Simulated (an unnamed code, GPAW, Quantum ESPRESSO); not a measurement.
# HfB2: valence-band photoemission, part 2 of 8

Wanted: projected DOS of HfB2, weighted into photoemission and X-ray emission spectra, at several levels of theory.

unnamed code, Quantum ESPRESSO 7.5 and GPAW 26.7.0; DFT, PBE, plane-wave PAW, default files, scalar-relativistic (the session's first sound run).

So far: Starting point; Self-consistent run, DOS and bands.

## 2. Self-consistent run, DOS and bands (continued)

How the area divides among the shells (%):

```
shell  21.2 eV  40.8 eV  250 eV  1486.7 eV  8047.8 eV
Hf 6s      0.0      0.1     0.0        0.1        2.9
Hf 5d     47.3     39.9     0.1        3.2       20.7
Hf 4f      0.0     18.2    99.0       96.4       75.0
 B 2s      5.1     12.6     0.7        0.3        0.9
 B 2p     47.3     29.1     0.2        0.0        0.0
```

Cross sections used, in Mb an electron:

```
shell  21.2 eV  40.8 eV  250 eV  1486.7 eV  8047.8 eV
Hf 6s    0.019    0.013  0.0028     2.0e-4     1.0e-5
Hf 5d      4.4      1.1  0.0046     1.0e-3     1.2e-5
Hf 4f        -    0.078    0.41     0.0073     1.2e-5
 B 2s     0.80     0.48   0.015     1.4e-4     7.9e-7
 B 2p      1.6     0.36  0.0015     2.4e-6     2.6e-9
```

The DOS rests on a finite mesh, so a small value at the Fermi level is uncertain. At the Fermi level the DOS is 0.26 states/eV a cell, and on the broadened curves Hf 5d holds 71 % of the total there.

## 3. With spin–orbit coupling

This step: DFT, PBE, plane-wave PAW, default files, with spin-orbit coupling (unnamed code).

Spin–orbit coupling splits and shifts levels of heavy atoms, so the bands are solved again with spinors.

input.yaml

```yaml
crystal:
  lattice:
    - [3.14, 0.0, 0.0]
    - [-1.57, 2.7193197679, 0.0]
    - [0.0, 0.0, 3.48]
  atoms:
    - { symbol: Hf, position: [0.0, 0.0, 0.0] }
    - { symbol: B, position: [0.6666666667, 0.3333333333, 0.5] }
    - { symbol: B, position: [0.3333333333, 0.6666666667, 0.5] }
kpoints:
  mp_grid: { grid: [12, 12, 10] }
  band_path:
    path:
      - [[0.0, 0.0, 0.0], [0.5, 0.0, 0.0], [0.333333, 0.333333, 0.0], [0.0, 0.0, 0.0], [0.0, 0.0, 0.5], [0.5, 0.0, 0.5], [0.333333, 0.333333, 0.5], [0.0, 0.0, 0.5]]
      - [[0.5, 0.0, 0.5], [0.5, 0.0, 0.0]]
      - [[0.333333, 0.333333, 0.5], [0.333333, 0.333333, 0.0]]
    npoints: 10
scf:
  occupations: { method: fermi_dirac, width: 0.05 }
  n_extra_bands: 20
hamiltonian:
  xc: pbe
  pseudopotentials: { kind: paw_fr }
output:
  forces: true
  stress: true
  dos:
    projected: true
    de: 0.05
    e_range: [-30, 12]
    nscf_kmesh: { grid: [24, 24, 18] }
    method: { smearing: { sigma: 0.08, scheme: gaussian } }
  fatbands: true
magnetization:
  noncollinear: true
  spin_orbit: true
```

Launch:

```sh
$ dft run input.yaml --threads 4 --pin off --max-ram 8192MiB --backend cpu --events-out ev --progress --plain --runs-dir out
```

Numbers of over 12 decimals in the logs are rounded to 6 here.

Log:

```text
[...]
non-collinear run that drives no moment, with spin-orbit: no starting moment large enough to seed its density (crystal.atoms[].spin), no starting occupations that ask for one, no magnetisation constraint and no magnetic field, so the semilocal B_xc is pinned to zero
Crystal: 3 atoms, lattice volume = 29.715 Å³
Basis set: ecut = 420 eV, 563 PW (Γ), exchange–correlation on 48×48×48 points (8 copies of the dense FFT grid, shifted against one another)
Bands: 52, of which v1, the nominal top of the filled ones, is band 32 counted from 1 (31 counted from 0)
Symmetry: 24 space group operations + 24 with time reversal
[...]
k-points: 114 of 1440
Projection manifold: j_resolved (fully-relativistic pseudo-atomic orbitals)
[...]
SCF iter   1: F=—  HF=-16055.548343 eV  |F-HF|=—  |Δ(HF+E_count)|=         —  Δρ=6.69e-2  dr2=2.03e0  dr2_m=0.00e0 (ungated)  ethr=3.10e-3  |M|=0.00e0 ∫|m|=0.00e0 μB  |m|>n=0.0e0 m-floor=0.0e0 τ_xc=0.0e0  β_m=0.30  ⟨swp⟩=4.9  Hψ=12021  notcnv=0  defer=124
[...]
SCF iter   8: F=-16054.849949 eV  HF=-16054.849949 eV  |F-HF|=1.84e-9  |Δ(HF+E_count)|=   1.54e-7  Δρ=2.83e-6  dr2=2.76e-9  dr2_m=0.00e0 (ungated)  ethr=3.13e-10  |M|=0.00e0 ∫|m|=0.00e0 μB  |m|>n=0.0e0 m-floor=0.0e0 τ_xc=0.0e0  ⟨swp⟩=9.6  Hψ=15214  notcnv=0
SCF 1 converged in 8 iterations: F = -16054.849949 eV  dr2 = 2.76e-9
[...]
NSCF: frozen V_eff on 93 k-points
[...]
SCF converged after 8 iterations
Magnetization: |M| = 0.0000 μB,  M = (+0.0000, +0.0000, +0.0000) μB
Absolute magnetization: 0.0000 μB (∫|m|)
  site 0: m = (+0.0000, +0.0000, +0.0000) μB, |m| = 0.0000 μB  (R = 1.04 Å)
  site 1: m = (+0.0000, +0.0000, +0.0000) μB, |m| = 0.0000 μB  (R = 0.75 Å)
  site 2: m = (+0.0000, +0.0000, +0.0000) μB, |m| = 0.0000 μB  (R = 0.75 Å)
Free energy (F): -16054.849949 eV
[...]
Internal energy: -16054.847792 eV  (E = F + TS)
E sigma→0 (E₀):  -16054.848870 eV
Entropy (-TS):   -0.002157 eV (-0.719 meV/atom)
Fermi energy:    20.635675 eV
[...]
--- Stress (GPa, compression-positive) ---
        1.061913      -0.000000       0.000000
       -0.000000       1.061913       0.000000
        0.000000       0.000000       0.807766
  P = ⅓ Tr σ = 0.9772 GPa (9.772 kbar)
--- Band table (eV; the first three rows and the last of 114) ---
  k-point 0: bands = [... 28 lower, 17.6500, 17.6500, 17.7527, 17.7527, 24.3980, 24.3980, 24.5590, 24.5590, ... 16 higher]
  k-point 1: bands = [... 28 lower, 17.7524, 17.7524, 18.8606, 18.8606, 23.3879, 23.3879, 23.5842, 23.5842, ... 16 higher]
  k-point 2: bands = [... 28 lower, 18.0518, 18.0518, 20.0536, 20.0536, 22.2833, 22.2833, 22.4405, 22.4405, ... 16 higher]
  k-point 113: bands = [... 28 lower, 17.1646, 17.1646, 17.5426, 17.5426, 24.9585, 24.9585, 25.9070, 25.9070, ... 16 higher]
```

It took 43 s on 4 threads of AMD EPYC 7B13 (Zen 3), shared host; peak memory 1.1 GiB; 2.9 min of CPU time.

This step gave:

* free energy: -16054.8499 eV
* energy at zero smearing: -16054.8489 eV
* smearing term TS: 0.002157 eV
* Fermi energy: 20.64 eV
* pressure: 0.9772 GPa
* share of occupied states in no projected shell: 0.001 of the occupied states in the window
* DOS at the Fermi level: 0.3112 states/eV/cell

Electronic bands along the path, in eV, zero at the Fermi level; # counts the bands kept:

```
    point    #17    #18    #19    #20   #21   #22   #23   #24
        Γ  -2.83  -2.83   3.81   3.81  3.98  3.98  4.51  4.51
  halfway  -2.34  -2.34   2.03   2.03  3.22  3.22  3.68  3.68
        M  -2.94  -2.94   2.07   2.07  2.65  2.65  5.37  5.37
  halfway  -0.84  -0.84  -0.59  -0.59  3.31  3.31  4.88  4.88
        K  -2.62  -2.62   1.57   1.57  1.75  1.75  3.38  3.38
  halfway  -1.39  -1.39   1.47   1.47  1.58  1.58  4.32  4.32
        Γ  -2.83  -2.83   3.81   3.81  3.98  3.98  4.51  4.51
  halfway   0.06   0.06   1.26   1.26  1.39  1.39  2.73  2.73
        A   0.16   0.16   0.26   0.26  0.78  0.78  1.11  1.11
  halfway  -1.80  -1.80   2.59   2.59  2.83  2.83  3.16  3.16
        L  -2.77  -2.77   3.95   3.95  4.06  4.06  6.11  6.11
  halfway  -2.93  -2.93   4.24   4.24  5.30  5.30  6.33  6.33
        H  -3.04  -3.04   4.38   4.38  5.32  5.32  6.78  6.78
  halfway  -2.20  -2.20   2.90   2.90  3.74  3.74  3.88  3.88
        A   0.16   0.16   0.26   0.26  0.78  0.78  1.11  1.11
jump to L  -2.77  -2.77   3.95   3.95  4.06  4.06  6.11  6.11
  halfway  -3.26  -3.26   1.33   1.33  4.60  4.60  5.86  5.86
        M  -2.94  -2.94   2.07   2.07  2.65  2.65  5.37  5.37
jump to H  -3.04  -3.04   4.38   4.38  5.32  5.32  6.78  6.78
  halfway  -2.92  -2.92   3.73   3.73  3.83  3.83  4.12  4.12
        K  -2.62  -2.62   1.57   1.57  1.75  1.75  3.38  3.38
```

Of the projections kept (Hf s, Hf d, Hf f, B s, B p, not projected), the largest for each band there; the rest of the weight can lie on other orbitals:

```
point        #17        #18        #19        #20        #21        #22        #23        #24
    Γ   B p 0.94   B p 0.94  Hf d 0.99  Hf d 0.99  Hf d 0.91  Hf d 0.91  Hf d 0.72  Hf d 0.72
    M  Hf d 0.87  Hf d 0.87   B p 0.94   B p 0.94  Hf d 0.98  Hf d 0.98  Hf d 0.72  Hf d 0.72
    K  Hf d 0.52  Hf d 0.52  Hf d 0.76  Hf d 0.76  Hf d 0.74  Hf d 0.74  Hf d 0.79  Hf d 0.79
    Γ   B p 0.94   B p 0.94  Hf d 0.99  Hf d 0.99  Hf d 0.91  Hf d 0.91  Hf d 0.72  Hf d 0.72
    A  Hf d 0.69  Hf d 0.69  Hf d 0.71  Hf d 0.71  Hf d 0.96  Hf d 0.96  Hf d 0.99  Hf d 0.99
    L   B p 0.91   B p 0.91   B s 0.62   B s 0.62  Hf d 0.80  Hf d 0.80  Hf d 0.98  Hf d 0.98
```

Simulated valence spectra by photon energy, shown to 13 eV, since a deeper line would dwarf them at some energies; the 100 % can be that line's tail at the edge; this run's widths, added to any smearing of the DOS itself: Gaussian 0.35 eV, Lorentzian 0.2 eV. Intensity against binding energy, zero at the Fermi level; values in % of the maximum within 13 eV:

```
binding energy (eV)  21.2 eV  40.8 eV  400 eV  1486.7 eV  5950 eV
                 -1    0.962    0.814  0.0245     0.0328   0.0815
                  0     8.81     7.19  0.0446      0.130    0.594
                  1     28.2     22.9  0.0902      0.363     1.84
                  2     54.5     43.9   0.148      0.645     3.35
                  3     80.9     63.1   0.181      0.719     3.69
                  4     90.8     70.2   0.215      0.732     3.70
                  5     50.6     39.6   0.184      0.430     1.92
                  6     33.1     26.6   0.198      0.349     1.33
                  7     26.2     22.4   0.272      0.393     1.21
                  8     25.9     23.7   0.443      0.558     1.34
                  9     12.5     13.2   0.788      0.846     1.26
                 10        -     27.5    3.35       3.49     4.46
                 11        -     90.3    87.3       87.3     87.4
                 12        -     16.3    6.80       6.82     7.25
```

Spectra as before, but with a recipe of its own (widths, and in some runs the light), which changes peak heights and what is resolved: Gaussian 0.35 eV, Lorentzian 0.2 eV plus 0 times the binding energy, unpolarised light, analyser at 90°, Fermi edge at 300 K; some photon energies differ too.

The two runs compared:

```
                               quantity  this run  base run  difference
DOS at the Fermi level (states/eV/cell)    0.3112    0.2638      0.0474
```

## 4. With PBEsol

This step: DFT, PBEsol, plane-wave PAW, default files, scalar-relativistic (unnamed code).

The run is repeated with PBEsol on the same cell, to see how much the levels hang on the functional.

Edit input.yaml of step 3 so:

```diff
@@ -19,6 +19,6 @@
   occupations: { method: fermi_dirac, width: 0.05 }
-  n_extra_bands: 20
+  n_extra_bands: 10
 hamiltonian:
-  xc: pbe
-  pseudopotentials: { kind: paw_fr }
+  xc: pbesol
+  pseudopotentials: { kind: paw }
 output:
@@ -31,6 +31,2 @@
     nscf_kmesh: { grid: [24, 24, 18] }
-    method: { smearing: { sigma: 0.08, scheme: gaussian } }
   fatbands: true
-magnetization:
-  noncollinear: true
-  spin_orbit: true
```

Log:

```text
[...]
Crystal: 3 atoms, lattice volume = 29.715 Å³
Basis set: ecut = 420 eV, 563 PW (Γ), exchange–correlation on 48×48×48 points (8 copies of the dense FFT grid, shifted against one another)
Bands: 26, of which v1, the nominal top of the filled ones, is band 16 counted from 1 (15 counted from 0)
Symmetry: 24 space group operations
[...]
k-points: 114 of 1440
[...]
SCF iter   1: F=—  HF=-15906.606373 eV  |F-HF|=—  |Δ(HF+E_count)|=         —  Δρ=5.83e-3  dr2=1.79e-2  ethr=1.77e-3  ⟨swp⟩=5.0  Hψ=11869  notcnv=0  defer=81
[...]
SCF iter   6: F=-15906.600332 eV  HF=-15906.600332 eV  |F-HF|=5.20e-9  |Δ(HF+E_count)|=   1.40e-8  Δρ=9.41e-6  dr2=1.03e-8  ethr=3.13e-10  ⟨swp⟩=8.2  Hψ=13588  notcnv=0
SCF 1 converged in 6 iterations: F = -15906.600332 eV  dr2 = 1.03e-8
[...]
SCF converged after 6 iterations
Free energy (F): -15906.600332 eV
[...]
Internal energy: -15906.597639 eV  (E = F + TS)
E sigma→0 (E₀):  -15906.598986 eV
Entropy (-TS):   -0.002693 eV (-0.898 meV/atom)
Fermi energy:    20.507698 eV
[...]
--- Stress (GPa, compression-positive) ---
       -3.900296      -0.000000       0.000000
       -0.000000      -3.900296       0.000000
        0.000000       0.000000      -5.269248
  P = ⅓ Tr σ = -4.3566 GPa (-43.566 kbar)
--- Band table (eV; the first three rows and the last of 114) ---
  k-point 0: bands = [... 12 lower, 17.3351, 17.4845, 17.4845, 17.6784, 24.3500, 24.3500, 25.0159, 25.0159, ... 6 higher]
  k-point 1: bands = [... 12 lower, 16.2209, 17.5879, 17.5879, 18.7353, 23.3331, 23.3331, 24.6768, 24.6768, ... 6 higher]
  k-point 2: bands = [... 12 lower, 14.9124, 17.8914, 17.8914, 19.9204, 22.2011, 22.2011, 23.8281, 23.8281, ... 6 higher]
  k-point 113: bands = [... 12 lower, 11.3191, 14.9013, 17.2260, 17.2260, 24.7702, 25.7613, 27.2959, 27.2959, ... 6 higher]
```

It took 4.4 s on 4 threads; peak memory 0.54 GiB; 16 s of CPU time.

This step gave:

```
free energy                                    : -15906.6003 eV
energy at zero smearing                        : -15906.5990 eV
smearing term TS                               : 0.002693 eV
Fermi energy                                   : 20.51 eV
pressure                                       : -4.357 GPa
share of occupied states in no projected shell : 0.0011 of the occupied states in the window
DOS at the Fermi level                         : 0.2619 states/eV/cell
```

The electronic bands at the labelled points (eV, zero at the Fermi level; # counts the bands kept):

```
    point     #9    #10    #11    #12    #13   #14   #15   #16
        Γ  -3.10  -2.95  -2.95  -2.76   3.91  3.91  4.58  4.58
  halfway  -5.59  -3.60  -3.10  -2.35   2.04  3.21  3.71  3.86
        M  -8.98  -4.19  -3.42  -2.96   2.14  2.62  5.50  5.63
  halfway  -8.80  -5.60  -3.80  -0.81  -0.61  3.33  4.87  6.05
        K  -8.25  -7.81  -2.64  -2.64   1.67  1.67  3.36  9.34
  halfway  -5.81  -4.26  -3.67  -1.40   1.51  1.54  4.32  6.07
        Γ  -3.10  -2.95  -2.95  -2.76   3.91  3.91  4.58  4.58
  halfway  -6.18  -2.33  -2.33   0.07   1.30  1.30  2.87  2.87
        A  -8.43  -1.17  -1.17   0.22   0.22  0.90  0.90  2.13
  halfway  -6.67  -5.08  -3.88  -1.79   2.71  2.76  3.10  4.39
        L  -7.47  -5.02  -4.78  -2.70   4.00  4.04  6.16  7.12
  halfway  -7.97  -5.32  -4.13  -2.90   4.23  5.34  6.43  6.64
        H  -9.12  -5.54  -3.21  -3.21   4.33  5.32  6.86  6.86
  halfway  -6.13  -5.63  -4.41  -2.20   2.90  3.81  3.81  4.51
        A  -8.43  -1.17  -1.17   0.22   0.22  0.90  0.90  2.13
jump to L  -7.47  -5.02  -4.78  -2.70   4.00  4.04  6.16  7.12
  halfway  -8.89  -4.34  -3.36  -3.35   1.35  4.60  5.87  6.71
        M  -8.98  -4.19  -3.42  -2.96   2.14  2.62  5.50  5.63
jump to H  -9.12  -5.54  -3.21  -3.21   4.33  5.32  6.86  6.86
  halfway  -8.70  -6.80  -3.04  -3.04   3.83  3.83  4.01  7.08
        K  -8.25  -7.81  -2.64  -2.64   1.67  1.67  3.36  9.34
```

Of the projections kept (Hf s, Hf d, Hf f, B s, B p, not projected), the largest for each band there; the rest of the weight can lie on other orbitals:

```
point         #9        #10        #11        #12        #13        #14        #15        #16
    Γ  Hf d 0.86   B p 0.64   B p 0.64   B p 0.95  Hf d 0.99  Hf d 0.99  Hf d 0.64  Hf d 0.64
    M   B s 0.58  Hf d 0.52   B p 0.97  Hf d 0.87   B p 0.94  Hf d 0.98  Hf d 0.62  Hf d 0.91
    K   B p 0.41   B p 0.73  Hf d 0.53  Hf d 0.53  Hf d 0.75  Hf d 0.75  Hf d 0.79   B p 0.52
    Γ  Hf d 0.86   B p 0.64   B p 0.64   B p 0.95  Hf d 0.99  Hf d 0.99  Hf d 0.64  Hf d 0.64
    A   B p 0.60   B p 0.99   B p 0.99  Hf d 0.69  Hf d 0.69  Hf d 0.99  Hf d 0.99  Hf d 0.84
    L   B p 0.69   B p 0.72  Hf d 0.61   B p 0.92   B s 0.63  Hf d 0.79  Hf d 1.00  Hf d 0.55
```

The DOS has structure finer than the step of the table below, so its rows give means over 1 eV, whole bins alone (the curve runs from -15.2 to 12.0 eV). Peaks (eV: height): total -11.7: 115; Hf 4f -11.7: 114; B 2p -3.7: 1.77, -2.9: 1.08, 7.3: 0.605, 11.0: 0.638; Hf 5d -3.7: 0.854, -2.9: 0.688, 4.4: 1.13, 6.5: 0.880; B 2s -11.8: 0.391, -11.2: 0.328, 6.5: 0.314, 7.6: 0.398.

* holds the states left over by the projection beside any projected weight of its own. Table of DOS by E, zero at the Fermi level; means over each step; values in states/eV/cell:

```
E (eV)   total    Hf 4f    B 2p    Hf 5d     B 2s    Hf 6s   Hf 6p*
   -14  0.0150        0  4.8e-4   2.9e-4  0.00724  0.00687   6.8e-5
   -13   0.171  0.00146  0.0216  0.00555   0.0815   0.0572  0.00316
   -12    14.3     13.9   0.104   0.0378    0.187   0.0627   0.0147
   -11   0.699   0.0581   0.169    0.116    0.286   0.0434   0.0268
   -10   0.682   0.0132   0.217    0.179    0.237   0.0211   0.0152
    -9   0.312  0.00485   0.130   0.0592    0.102  0.00734  0.00865
    -8   0.657  0.00694   0.329    0.125    0.162   0.0184   0.0159
    -7   0.641  0.00441   0.361    0.125    0.107   0.0306   0.0127
    -6   0.788  0.00337   0.504    0.156   0.0700   0.0387   0.0161
    -5    1.13  0.00371   0.763    0.252   0.0593   0.0347   0.0213
    -4    1.84  0.00437    1.19    0.531   0.0378   0.0343   0.0422
    -3    1.44  0.00277   0.836    0.547   0.0136  0.00567   0.0350
    -2   0.844  0.00202   0.280    0.538  0.00426  0.00995  0.00919
    -1   0.397   9.7e-4   0.104    0.282  0.00126  0.00453  0.00435
     0   0.262   5.6e-4  0.0699    0.185   6.5e-4  0.00186  0.00401
     1   0.717  0.00144   0.218    0.462   0.0141  0.00520   0.0164
     2    1.08  0.00185   0.306    0.668   0.0589   0.0150   0.0334
     3    1.17  0.00119   0.249    0.802   0.0595   0.0195   0.0413
     4    1.52  0.00115   0.313    0.991    0.104   0.0462   0.0625
     5    1.71  0.00101   0.317     1.03    0.192   0.0829   0.0842
     6    1.68   9.3e-4   0.413    0.827    0.239    0.113   0.0870
     7    1.82   8.9e-4   0.553    0.660    0.307    0.176    0.124
     8    1.56   6.3e-4   0.526    0.387    0.339    0.156    0.146
     9    1.32   4.8e-4   0.497    0.289    0.251    0.112    0.167
    10    1.28   3.9e-4   0.455    0.188    0.235    0.145    0.253
    11    1.44   3.5e-4   0.509    0.173    0.209    0.191    0.360
```

This run's widths, added to any smearing of the DOS itself: Gaussian 0.45 eV, Lorentzian 0.2 eV plus 0.05 an eV of depth. The intensity by binding energy, zero at the Fermi level; values in % of the maximum within 13 eV:

```
binding energy (eV)  21.2 eV  150 eV  1486.7 eV  5950 eV  8047.8 eV
               -1.0     1.79   0.119      0.131    0.205      0.242
               -0.5     3.11   0.131      0.155    0.289      0.355
                0.0     10.8   0.156      0.254    0.753       1.00
                0.5     20.8   0.186      0.379     1.35       1.84
                1.0     37.0   0.232      0.574     2.30       3.16
                1.5     53.7   0.283      0.767     3.23       4.46
                2.0     68.7   0.337      0.930     4.00       5.53
                2.5     81.6   0.402       1.02     4.39       6.06
                3.0     89.6   0.479       1.02     4.25       5.87
                3.5     94.1   0.554       1.04     4.18       5.77
                4.0     91.6   0.602       1.04     4.04       5.58
                4.5     65.9   0.594      0.863     2.93       4.02
                5.0     54.2   0.632      0.815     2.45       3.32
                5.5     45.5   0.685      0.810     2.14       2.87
                6.0     36.1   0.749      0.842     1.94       2.55
                6.5     32.4   0.868      0.942     1.96       2.54
                7.0     28.8    1.03       1.07     1.98       2.48
                7.5     27.4    1.25       1.28     2.13       2.59
                8.0     25.8    1.56       1.58     2.38       2.82
                8.5     21.1    1.97       1.98     2.66       3.02
                9.0     16.4    2.64       2.65     3.21       3.51
                9.5     18.7    3.89       3.91     4.60       4.98
               10.0     23.3    6.36       6.39     7.33       7.84
               10.5     19.3    12.1       12.1     13.1       13.6
               11.0        -    30.3       30.3     31.0       31.4
               11.5        -    83.9       83.9     84.1       84.1
               12.0        -    80.3       80.3     80.3       80.3
               12.5        -    28.2       28.2     28.4       28.6
               13.0        -    11.3       11.3     11.5       11.6
               13.5        -    5.89       5.87     6.01       6.13
               14.0        -    3.59       3.58     3.66       3.72
               14.5        -    2.41       2.41     2.45       2.48
               15.0        -    1.73       1.73     1.76       1.78
```

Spectra as before, but with a recipe of its own (widths, and in some runs the light), which changes peak heights and what is resolved: Gaussian 0.45 eV, Lorentzian 0.2 eV plus 0.05 times the binding energy, unpolarised light, analyser at 45°, Fermi edge at 300 K; some photon energies differ too.

Side by side:

```
                               quantity  this run  base run  difference
DOS at the Fermi level (states/eV/cell)    0.2619    0.2638    -0.00190
```

[end of part 2 of 8]

[Logs are printed without paths, hosts, clocks, repeated set-up lines and the standing remarks that a program may print on its own settings, such as how far it seeks lower states.]

[Hosts, paths, dates, database ids (printed as entryN), source tags and the programs' standing remarks are cut or masked in the printed files.]

[Maps of the electrostatic potential energy from the unnamed code leave out the sawtooth potential of an applied field or a dipole correction, so their vacuum need not be flat; work functions include it.]

[Peak lists hold at most the 14 tallest peaks of each spectrum; further lines can be left out.]
